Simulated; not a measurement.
# Magnetic state of MnS2 from several starts

Aim: find out whether MnS2 carries moments, and which collinear order costs least.

Program: an electronic-structure code. Level of theory: PBEsol with U = 4 eV on Mn d; plane-wave spin-polarised DFT, collinear, default PAW files, self-consistent single point. Results are calculated unless marked as measured.

### Step 1. Set-up

The structure is trigonal, space group R-3m (No. 166). The conventional cell has a = 3.362 Å, b = 3.362 Å, c = 19.585 Å, α = 90.00°, β = 90.00°, γ = 120.00°. Nearest to Mn lie 6 S at 2.34 Å. Nearest to S lie 3 Mn at 2.34 Å. Farther neighbours and most contacts between anions are not listed.

### Step 2. Run 1 (ferro +)

The density is converged from the given moments; the state reached depends on that start.

All moments start parallel, the simplest order.

input.yaml reads:

```yaml
crystal:
  lattice:
    - [1.6810790954, 0.9705714683, 6.5283768419]
    - [-1.6810790954, 0.9705714683, 6.5283768419]
    - [0.0, -1.9411429365, 6.5283768419]
  atoms:
    - { symbol: Mn, position: [0.0, 0.0, 0.0], spin: 4.5 }
    - { symbol: S, position: [0.5999291, 0.5999291, 0.5999291] }
    - { symbol: S, position: [0.4000709, 0.4000709, 0.4000709] }
magnetization:
  spin_polarized: true
kpoints:
  mp_grid: { grid: [10, 10, 10] }
hamiltonian:
  xc: pbesol
  hubbard: { sites: [{ species: Mn, l: d, u_eff: 4.0 }] }
scf:
  occupations: { method: fermi_dirac, width: 0.1 }
checkpoint:
  write: ground.run
  compress: false
  write_wavefunctions: false
  write_every: 100000
```

Started as:

```console
dft run input.yaml --threads 2 --pin off --max-ram 5120MiB --backend cpu --events-out ev --progress --plain --runs-dir out
```

Numbers of over 12 decimals in the logs are rounded to 6 here.

The log of the run:

```text
basis.fft_grid_basis auto: the FFT boxes are laid along the combinations [[1, 0, -1], [0, 1, -1], [0, 0, 1]] of the cell's own vectors, 3.362, 3.362 and 6.811 Å long. The dense box has 24×24×48 points. Along the cell's own vectors, as sized, it would have 48×48×48, 4.00 times as many. Of the 12 symmetry operations that the crystal satisfies within crystal.symmetry.tolerance (time reversal apart; of a slab, those that [...]
Mn: projections on atomic orbitals take those of the free atom [Ne] 3s2 3p6 3d5 4s2, of charge +0.00 (hamiltonian.pseudopotentials.projection_atoms); the dataset's partial waves leave at most 9.0e-7 of an orbital's norm unspanned inside its sphere
S: projections on atomic orbitals take those of the free atom [Ne] 3s2 3p4, of charge +0.00 (hamiltonian.pseudopotentials.projection_atoms); the dataset's partial waves leave at most 1.6e-7 of an orbital's norm unspanned inside its sphere
Engine: dft, aarch64-unknown-linux-gnu
Pseudopotentials: kind: paw
Pseudopotential: Mn, paw, valence charge 15, recommended cutoff 420 eV (normal), Mn.paw
Pseudopotential: S, paw, valence charge 6, recommended cutoff 420 eV (normal), S.paw
Functional definition: PBEsol
  exchange = pbesol_x
  correlation = pbesol_c
Crystal: 3 atoms, lattice volume = 63.910 Å³
Basis set: ecut = 420 eV, 1251 PW (Γ), FFT grids on a1−a3, a2−a3, a3
Bands: 20, of which v1, the nominal top of the filled ones, is band 14 counted from 1 (13 counted from 0)
Symmetry: 12 space group operations
Space group: R-3m (ITA 166), of the structure as read, at distance tolerance 4.0e-5 Å
Magnetic group: BNS 166.97 (UNI 1327), of the structure as read, at distance tolerance 4.0e-5 Å
k-points: 116 of 1000
Non-local potential: Mn, projectors of the file, l = 0: 3, l = 1: 2, l = 2: 3, l = 3: 1
Non-local potential: S, projectors of the file, l = 0: 2, l = 1: 2, l = 2: 2
PAW form: soft (Blöchl's): semilocal exchange-correlation on the pseudo side does not see the compensation charge
PAW frozen core: Mn, regenerated for the run's functional, and the local potential with it (the file was generated under x = pbe(κ = 0.804, μ = 0.219515), c = pbe(β = 0.066725))
PAW frozen core: S, regenerated for the run's functional, and the local potential with it (the file was generated under x = pbe(κ = 0.804, μ = 0.219515), c = pbe(β = 0.066725))
PAW one-centre angular grid: Mn, 590 points (default); XC on 64 Gauss nodes
PAW one-centre angular grid: S, 110 points (default); XC on 64 Gauss nodes
Initial density: superposition of atomic densities (chi_scale 0.1, normalization cell, long waves kept (reshape's long-wave potential 0.10 eV rms))
Starting moments: Σ|m| = 4.5 μB on 1 of 3 sites
Initial wavefunctions: pseudopotential atomic-orbital guess
Functional: x = pbesol(κ = 0.804, μ = 0.123457), c = pbesol(β = 0.046)
SCF iter   1: F=—  HF=-5637.431795 eV  |F-HF|=—  |Δ(HF+E_count)|=         —  Δρ=3.78e-2 (↑2.55e-2 ↓3.78e-2)  dr2=2.41e0  dr2_m=4.17e-1  M=3.173 μB ∫|m|=4.563 μB  β_m=0.30  ethr=3.10e-3  ⟨swp⟩=5.9  Hψ=24029  notcnv=0
preconditioner: auto → Kerker (q_TF=auto, 2.363 Å⁻¹)  [metal: Δε(μ)=0.010 eV  Ē_g=10.295 eV  σ=0.100 eV  W_gap=0.02  n_scr=16 (ndim 8)  ℏωp=20.2 eV  f_vac=0.137  D(μ)=1.50/eV (n_scr^D=4)]
spin=Collinear: Kerker preconditioning applied to the charge; magnetization (m = ρ↑ − ρ↓) channel mixes plain (no charge-response kernel on spin).
SCF iter   2: F=—  HF=-5637.617081 eV  |F-HF|=—  |Δ(HF+E_count)|=   1.85e-1  Δρ=2.64e-2 (↑2.64e-2 ↓2.57e-2)  dr2=1.12e0  dr2_m=3.07e-1  M=3.066 μB ∫|m|=4.595 μB  β_m=0.30  ethr=3.10e-3  ⟨swp⟩=2.0  Hψ=7718  notcnv=0  defer=116
SCF iter   3: F=—  HF=-5637.654993 eV  |F-HF|=—  |Δ(HF+E_count)|=   3.79e-2  Δρ=2.04e-2 (↑2.04e-2 ↓1.77e-2)  dr2=4.04e-1  dr2_m=1.84e-1  M=3.035 μB ∫|m|=4.591 μB  β_m=0.30  ethr=3.10e-3  ⟨swp⟩=2.1  Hψ=5877  notcnv=0  defer=116
SCF iter   4: F=—  HF=-5637.680786 eV  |F-HF|=—  |Δ(HF+E_count)|=   2.58e-2  Δρ=1.38e-2 (↑1.22e-2 ↓1.38e-2)  dr2=6.56e-2  dr2_m=9.13e-2  M=3.026 μB ∫|m|=4.595 μB  β_m=0.30  ethr=1.50e-3  ⟨swp⟩=2.7  Hψ=7752  notcnv=0  defer=116
SCF iter   5: F=—  HF=-5637.736628 eV  |F-HF|=—  |Δ(HF+E_count)|=   5.58e-2  Δρ=1.05e-2 (↑1.05e-2 ↓1.02e-2)  dr2=3.43e-2  dr2_m=6.01e-2  M=3.016 μB ∫|m|=4.566 μB  β_m=0.30  ethr=2.43e-4  ⟨swp⟩=1.6  Hψ=5285  notcnv=0  defer=117
SCF iter   6: F=—  HF=-5637.766559 eV  |F-HF|=—  |Δ(HF+E_count)|=   2.99e-2  Δρ=8.13e-3 (↑7.94e-3 ↓8.13e-3)  dr2=7.82e-3  dr2_m=3.66e-2  M=3.013 μB ∫|m|=4.542 μB  β_m=0.30  ethr=1.27e-4  ⟨swp⟩=2.3  Hψ=6712  notcnv=0  defer=118
SCF iter   7: F=—  HF=-5637.791364 eV  |F-HF|=—  |Δ(HF+E_count)|=   2.48e-2  Δρ=6.58e-3 (↑6.58e-3 ↓6.25e-3)  dr2=2.57e-3  dr2_m=2.37e-2  M=3.010 μB ∫|m|=4.523 μB  β_m=0.30  ethr=2.90e-5  ⟨swp⟩=2.4  Hψ=7588  notcnv=0  defer=118
SCF iter   8: F=—  HF=-5637.806174 eV  |F-HF|=—  |Δ(HF+E_count)|=   1.48e-2  Δρ=5.17e-3 (↑5.14e-3 ↓5.17e-3)  dr2=2.68e-4  dr2_m=1.55e-2  M=3.008 μB ∫|m|=4.501 μB  β_m=0.30  ethr=9.52e-6  ⟨swp⟩=2.6  Hψ=8115  notcnv=0  defer=118
SCF iter   9: F=—  HF=-5637.814333 eV  |F-HF|=—  |Δ(HF+E_count)|=   8.16e-3  Δρ=4.43e-3 (↑4.43e-3 ↓4.14e-3)  dr2=1.99e-4  dr2_m=1.07e-2  M=3.007 μB ∫|m|=4.482 μB  β_m=0.30  ethr=9.91e-7  ⟨swp⟩=2.0  Hψ=7689  notcnv=0  defer=118
SCF iter  10: F=—  HF=-5637.819147 eV  |F-HF|=—  |Δ(HF+E_count)|=   4.81e-3  Δρ=3.57e-3 (↑3.57e-3 ↓3.52e-3)  dr2=2.53e-5  dr2_m=7.34e-3  M=3.006 μB ∫|m|=4.465 μB  β_m=0.30  ethr=7.35e-7  ⟨swp⟩=2.3  Hψ=8074  notcnv=0  defer=118
[...]
spin-set hold released at iteration 11 (site moments contracting): the magnetisation degrees of freedom join the quasi-Newton model from the next iteration; the mixer history was flushed
[...]
SCF 1 converged in 21 iterations: F = -5637.828919 eV  dr2 = 3.75e-9
  greatest PAW one-centre occupation: 1.001 electrons in one spin orbital (limit 2), on the Mn atom at site 0 (counted from 0), in its partial waves of l = 1
Symmetry: 4 space group operations
k-points: 282 of 1000
Initial density: read from a saved state, or passed on in memory by an earlier SCF of this step, an earlier step, the calling program or the single point that the run made first
Starting moments: Σ|m| = 4.5 μB on 1 of 3 sites; this step starts from the density that it was given
[...]
preconditioner: auto → none  [metal: Δε(μ)=0.006 eV  Ē_g=10.083 eV  σ=0.100 eV  W_gap=0.01  n_scr=16 (ndim 8)  ℏωp=20.2 eV  f_vac=0.161  D(μ)=0.51/eV (n_scr^D=2)]
[...]
SCF iter   5: F=—  HF=-5637.828919 eV  |F-HF|=—  |Δ(HF+E_count)|=   6.47e-7  Δρ=1.02e-5 (↑1.02e-5 ↓5.17e-6)  dr2=3.50e-8  dr2_m=2.89e-8  M=3.005 μB ∫|m|=4.341 μB  ethr=3.70e-10  ⟨swp⟩=2.6  Hψ=34555  notcnv=0
SCF iter   6: F=-5637.828919 eV  HF=-5637.828919 eV  |F-HF|=1.31e-9  |Δ(HF+E_count)|=   1.84e-8  Δρ=7.02e-7 (↑6.27e-7 ↓7.02e-7)  dr2=1.56e-9  dr2_m=9.07e-11  M=3.005 μB ∫|m|=4.341 μB  ethr=1.30e-10  ⟨swp⟩=1.0  Hψ=30279  notcnv=0
SCF iter   7: F=-5637.828919 eV  HF=-5637.828919 eV  |F-HF|=1.30e-9  |Δ(HF+E_count)|=  2.00e-11  Δρ=7.05e-7 (↑6.28e-7 ↓7.05e-7)  dr2=1.55e-9  dr2_m=9.19e-11  M=3.005 μB ∫|m|=4.341 μB  ethr=5.78e-12  ⟨swp⟩=1.0  Hψ=36525  notcnv=0
SCF 2 converged in 7 iterations: F = -5637.828919 eV  dr2 = 1.55e-9
SCF iter   1: F=—  HF=-5636.202391 eV  |F-HF|=—  |Δ(HF+E_count)|=         —  Δρ=2.87e-2 (↑2.87e-2 ↓2.04e-2)  dr2=2.13e-1  dr2_m=2.01e-1  M=3.005 μB ∫|m|=3.708 μB  ethr=3.70e-6  ⟨swp⟩=1.4  Hψ=90248  notcnv=0
preconditioner: auto → none  [metal: Δε(μ)=0.099 eV  Ē_g=10.081 eV  σ=0.100 eV  W_gap=0.24  n_scr=16 (ndim 8)  ℏωp=20.2 eV  f_vac=0.161  D(μ)=0.52/eV (n_scr^D=2)]
SCF iter   2: F=—  HF=-5637.848650 eV  |F-HF|=—  |Δ(HF+E_count)|=         —  Δρ=6.98e-3 (↑6.50e-3 ↓6.98e-3)  dr2=1.64e-1  dr2_m=2.85e-4  M=3.004 μB ∫|m|=4.254 μB  ethr=3.70e-6  ⟨swp⟩=1.0  Hψ=62717  notcnv=0
SCF iter   3: F=—  HF=-5637.828845 eV  |F-HF|=—  |Δ(HF+E_count)|=   1.98e-2  Δρ=1.45e-3 (↑4.57e-4 ↓1.45e-3)  dr2=2.04e-3  dr2_m=2.31e-4  M=3.005 μB ∫|m|=4.298 μB  ethr=3.70e-6  ⟨swp⟩=1.0  Hψ=35589  notcnv=0
SCF iter   4: F=—  HF=-5637.828918 eV  |F-HF|=—  |Δ(HF+E_count)|=   7.31e-5  Δρ=1.41e-4 (↑1.41e-4 ↓4.85e-5)  dr2=8.21e-6  dr2_m=4.26e-6  M=3.005 μB ∫|m|=4.338 μB  ethr=3.70e-6  ⟨swp⟩=1.0  Hψ=25416  notcnv=0
SCF iter   5: F=—  HF=-5637.828919 eV  |F-HF|=—  |Δ(HF+E_count)|=   9.04e-7  Δρ=1.04e-5 (↑1.04e-5 ↓5.12e-6)  dr2=3.71e-8  dr2_m=2.91e-8  M=3.005 μB ∫|m|=4.341 μB  ethr=3.70e-10  ⟨swp⟩=2.6  Hψ=34346  notcnv=0
SCF iter   6: F=-5637.828919 eV  HF=-5637.828919 eV  |F-HF|=1.44e-9  |Δ(HF+E_count)|=   1.74e-8  Δρ=7.58e-7 (↑6.20e-7 ↓7.58e-7)  dr2=1.70e-9  dr2_m=9.58e-11  M=3.005 μB ∫|m|=4.341 μB  ethr=1.37e-10  ⟨swp⟩=1.1  Hψ=30263  notcnv=0
SCF iter   7: F=-5637.828919 eV  HF=-5637.828919 eV  |F-HF|=1.44e-9  |Δ(HF+E_count)|=  1.91e-11  Δρ=7.59e-7 (↑6.19e-7 ↓7.59e-7)  dr2=1.69e-9  dr2_m=9.66e-11  M=3.005 μB ∫|m|=4.341 μB  ethr=6.31e-12  ⟨swp⟩=1.0  Hψ=36343  notcnv=0
SCF 3 converged in 7 iterations: F = -5637.828919 eV  dr2 = 1.69e-9
an SCF from another whole filling of 1 corrected shell (2 electrons), with 8 of the crystal's symmetry operations given up (282 k-points in place of 116), reached no lower state that the run goes on to. This is no proof of a minimum. Whole fillings of corrected shells: 2 of 2 tried, 0 with no close
SCF converged after 21 iterations
an eigenvalue changed by more than its tolerance at an iteration that met the thresholds in force, so the SCF went on 2 times, its first undamped step at iteration 19: the last check found none over its tolerance
Magnetization: 3.0052 μB (15.0026 up, 11.9974 down)
Absolute magnetization: 4.3400 μB (∫|ρ↑−ρ↓|, with the PAW one-centre terms)
Spin contamination: 0.4245 ħ² per cell (⟨S²⟩ above its minimum at these occupations)
Per-site moments (μB) at R_I (Å): [(3.388346, 0.965325), (-0.242534, 0.965325), (-0.242534, 0.965325)]
Free energy (F): -5637.828919 eV
Harris-Foulkes:  -5637.828919 eV  (|F-HF|=3.26e-9)
Internal energy: -5637.809708 eV  (E = F + TS)
E sigma→0 (E₀):  -5637.819314 eV
Entropy (-TS):   -0.019211 eV (-6.404 meV/atom)
Fermi energy:    6.017067 eV
--- Per-component energies (eV) ---
  E_band       = -394.050612
  E_kinetic    = 513.963091
  E_local      = -4051.051916  (includes V_loc(G=0)·N_el)
  E_nonlocal   = 302.279327
  E_hartree    = 1735.971515
  E_xc         = -304.131483
  E_vxc        = -318.451343  (∫ρ·V_xc dr)
  E_hubbard    = 2.021222  (on-site DFT+U / exact-exchange correction)
  E_vhub       = -6.725194  (the Hubbard potential's part of the band-sum identity)
  E_paw        = -2438.429112  (= ΣΔE_a)
  E_vpaw       = -306.011667  (= ΣTr[D̂ρ^β])
  E_aug_tail   = -0.000006  (compensation charges beyond the density's cutoff)
  E_ewald      = -1398.725894
  E_core_change = 0.293549  (= ΣΔE_core)
  E_smearing   = -0.019211  (= −TS)
  E_closure    = 0.000000  (closes the sum)
  Σ components = -5637.828919   (vs F -5637.828919, Δ=0.00e0)
Occupation matrices written to <dir>
```

Elapsed: 3.2 min, on 2 threads of Arm Neoverse V2, shared host; peak memory 1.7 GiB; 6.4 min of CPU time.

Site moment by atom:

```csv
atom,site moment (μB)
Mn1,3.39
S2,-0.24
S3,-0.24
```

The run ends ferromagnetic, with moments up to 3.39 μB.

### Step 3. Run 2 (antiferro q=(0,0,1/2) +−)

Wavevectors q are in fractions of the reciprocal vectors of the first cell as typed.

Opposed moments come next; the k mesh has the same density, so that energies compare.

To compare like with like, the orbital state of the lowest run so far is carried over.

The cell is doubled to 6 atoms to hold this order.

input.yaml reads:

```yaml
crystal:
  lattice:
    - [1.6810790954, 0.9705714683, 6.5283768419]
    - [-1.6810790954, 0.9705714683, 6.5283768419]
    - [0.0, -3.882285873, 13.0567536838]
  atoms:
    - { symbol: Mn, position: [0.0, 0.0, 0.0], spin: 4.5 }
    - { symbol: Mn, position: [0.0, 0.0, 0.5], spin: -4.5 }
    - { symbol: S, position: [0.5999291, 0.5999291, 0.29996455] }
    - { symbol: S, position: [0.5999291, 0.5999291, 0.79996455] }
    - { symbol: S, position: [0.4000709, 0.4000709, 0.20003545] }
    - { symbol: S, position: [0.4000709, 0.4000709, 0.70003545] }
magnetization:
  spin_polarized: true
kpoints:
  mp_grid: { grid: [10, 10, 5] }
hamiltonian:
  xc: pbesol
  hubbard:
    occupation_matrices:
      a0_more:
        matrix:
          - [0.9904, 0.0, 0.0, 0.0, 0.0]
          - [0.0, 0.8428, 0.0, 0.0, -0.1019]
          - [0.0, 0.0, 0.8428, -0.1019, 0.0]
          - [0.0, 0.0, -0.1019, 0.9222, 0.0]
          - [0.0, -0.1019, 0.0, 0.0, 0.9222]
      a0_less:
        matrix:
          - [0.0642, 0.0, 0.0, 0.0, 0.0]
          - [0.0, 0.242, 0.0, 0.0, 0.1209]
          - [0.0, 0.0, 0.242, 0.1209, 0.0]
          - [0.0, 0.0, 0.1209, 0.1577, 0.0]
          - [0.0, 0.1209, 0.0, 0.0, 0.1577]
    sites:
      - { site: 0, l: d, u_eff: 4.0, starting_ns: [{ spin: up, occupation_matrix: a0_more }, { spin: down, occupation_matrix: a0_less }] }
      - { site: 1, l: d, u_eff: 4.0, starting_ns: [{ spin: up, occupation_matrix: a0_less }, { spin: down, occupation_matrix: a0_more }] }
scf:
  occupations: { method: fermi_dirac, width: 0.1 }
  lower_state_search: "off"
checkpoint:
  write: ground.run
  compress: false
  write_wavefunctions: false
  write_every: 100000
```

The log of the run:

```text
[...]
Crystal: 6 atoms, lattice volume = 127.821 Å³
Basis set: ecut = 420 eV, 2491 PW (Γ), FFT grids on a1−a2, a2, −a1−a2+a3
Bands: 38, of which v1, the nominal top of the filled ones, is band 27 counted from 1 (26 counted from 0)
[... 1 set-up line left out ...]
[...]
k-points: 141 of 500
[...]
Starting moments: Σ|m| = 9 μB on 2 of 6 sites
Starting magnetic order: antiferromagnet; a translation exchanges its spin sublattices: spin-degenerate at every k-point
[...]
SCF iter   1: F=—  HF=-11275.394941 eV  |F-HF|=—  |Δ(HF+E_count)|=         —  Δρ=3.96e-2 (↑3.96e-2 ↓3.96e-2)  dr2=5.89e0  dr2_m=1.33e0  M=0.000 μB ∫|m|=8.153 μB  β_m=0.30  ethr=3.10e-3  ⟨swp⟩=7.7  Hψ=25322  notcnv=0  defer=42
[...]
SCF iter  17: F=-11275.479922 eV  HF=-11275.479922 eV  |F-HF|=1.11e-8  |Δ(HF+E_count)|=   6.03e-8  Δρ=8.71e-7 (↑8.71e-7 ↓8.71e-7)  dr2=4.93e-9  dr2_m=2.54e-10  M=0.000 μB ∫|m|=8.145 μB  ethr=1.85e-10  ⟨swp⟩=2.2  Hψ=9465  notcnv=0
SCF 1 converged in 17 iterations: F = -11275.479922 eV  dr2 = 4.93e-9
[...]
SCF converged after 17 iterations
Magnetization: 0.0000 μB (27.0000 up, 27.0000 down)
Absolute magnetization: 8.1419 μB (∫|ρ↑−ρ↓|, with the PAW one-centre terms)
[...]
Per-site moments (μB) at R_I (Å): [(3.292849, 0.965325), (-3.292849, 0.965325), (0.072690, 0.965325), (-0.072690, 0.965325), (-0.072690, 0.965325), (0.072690, 0.965325)]
Free energy (F): -11275.479922 eV
[...]
Internal energy: -11275.439789 eV  (E = F + TS)
E sigma→0 (E₀):  -11275.459855 eV
Entropy (-TS):   -0.040133 eV (-6.689 meV/atom)
Fermi energy:    5.903657 eV
[...]
--- Specified on-site occupations, and those of the state reported ---
  electrons in the specified blocks: 10.7680 specified, 10.7962 found
  site 1 (l=d) ↑: largest change of an orbital's occupation 0.0297; electrons 0.8636 specified, 0.9113 found; spectral distance 0.0334
  site 0 (l=d) ↓: largest change of an orbital's occupation 0.0297; electrons 0.8636 specified, 0.9113 found; spectral distance 0.0334
[...]
Occupation matrices written to <dir>
```

Wall time 27 s (2 threads); peak memory 1.2 GiB.

Site moment by atom:

```csv
atom,site moment (μB)
Mn1,3.29
Mn2,-3.29
S3,0.07
S4,-0.07
S5,-0.07
S6,0.07
```

The run ends antiferromagnetic, with moments up to 3.29 μB, 29.7 meV an atom above the first run in free energy.

### Step 4. Ranking

Lowest of the starts tried; no proof of the ground state. Ranking, by row:

| typed order | final state | order kept | energy over the lowest (meV an atom) | energy (meV a magnetic atom) | largest moment (μB) | net moment (μB a cell) | atoms |
| --- | --- | --- | --- | --- | --- | --- | --- |
| ferro + | ferromagnetic | yes | 0 | 0 | 3.388 | 3.005 | 3 |
| antiferro q=(0,0,1/2) +- | antiferromagnetic | yes | 29.65 | 88.96 | 3.293 | 0 | 6 |

### Step 5. Outcome

* lowest state found: ferromagnetic (typed ferro +)
* largest site moment in that state: 3.39 μB
* net moment a cell in that state: 3.01 μB
* next state: antiferromagnetic, 89.0 meV a magnetic atom higher

What this shows: Of the runs that finished, the ferromagnetic state from the start «ferro +» lies lowest, with moments up to 3.39 μB, 89 meV a magnetic atom below the next, an antiferromagnetic state. The moments on Mn change by no more than 3 % between the orders, so they keep their size.

What this leaves open: Only free energies at a smearing of 0.1 eV are compared; with states at the Fermi level the differences shift at zero width. Only the starts of this study were tried, which is no proof of the ground state: further patterns and wavevectors are not in the ranking. The cell is a computed entry of a database, at its computed volume; whether it is the phase that this substance takes at low temperature was not checked, so the results belong to this structure alone.

[Logs and program files are shortened in this print: banners, set-up blocks, solver, clock and traceback lines can be left out without a mark of their own.]

[Logs are printed without paths, hosts, clocks, repeated set-up lines and the standing remarks that a program may print on its own settings, such as how far it seeks lower states.]

[Hosts, paths, dates, database ids (printed as entryN), source tags and the programs' standing remarks are cut or masked in the printed files.]

[Where a cell is said to come from a database of computed structures, the database is the Materials Project.]
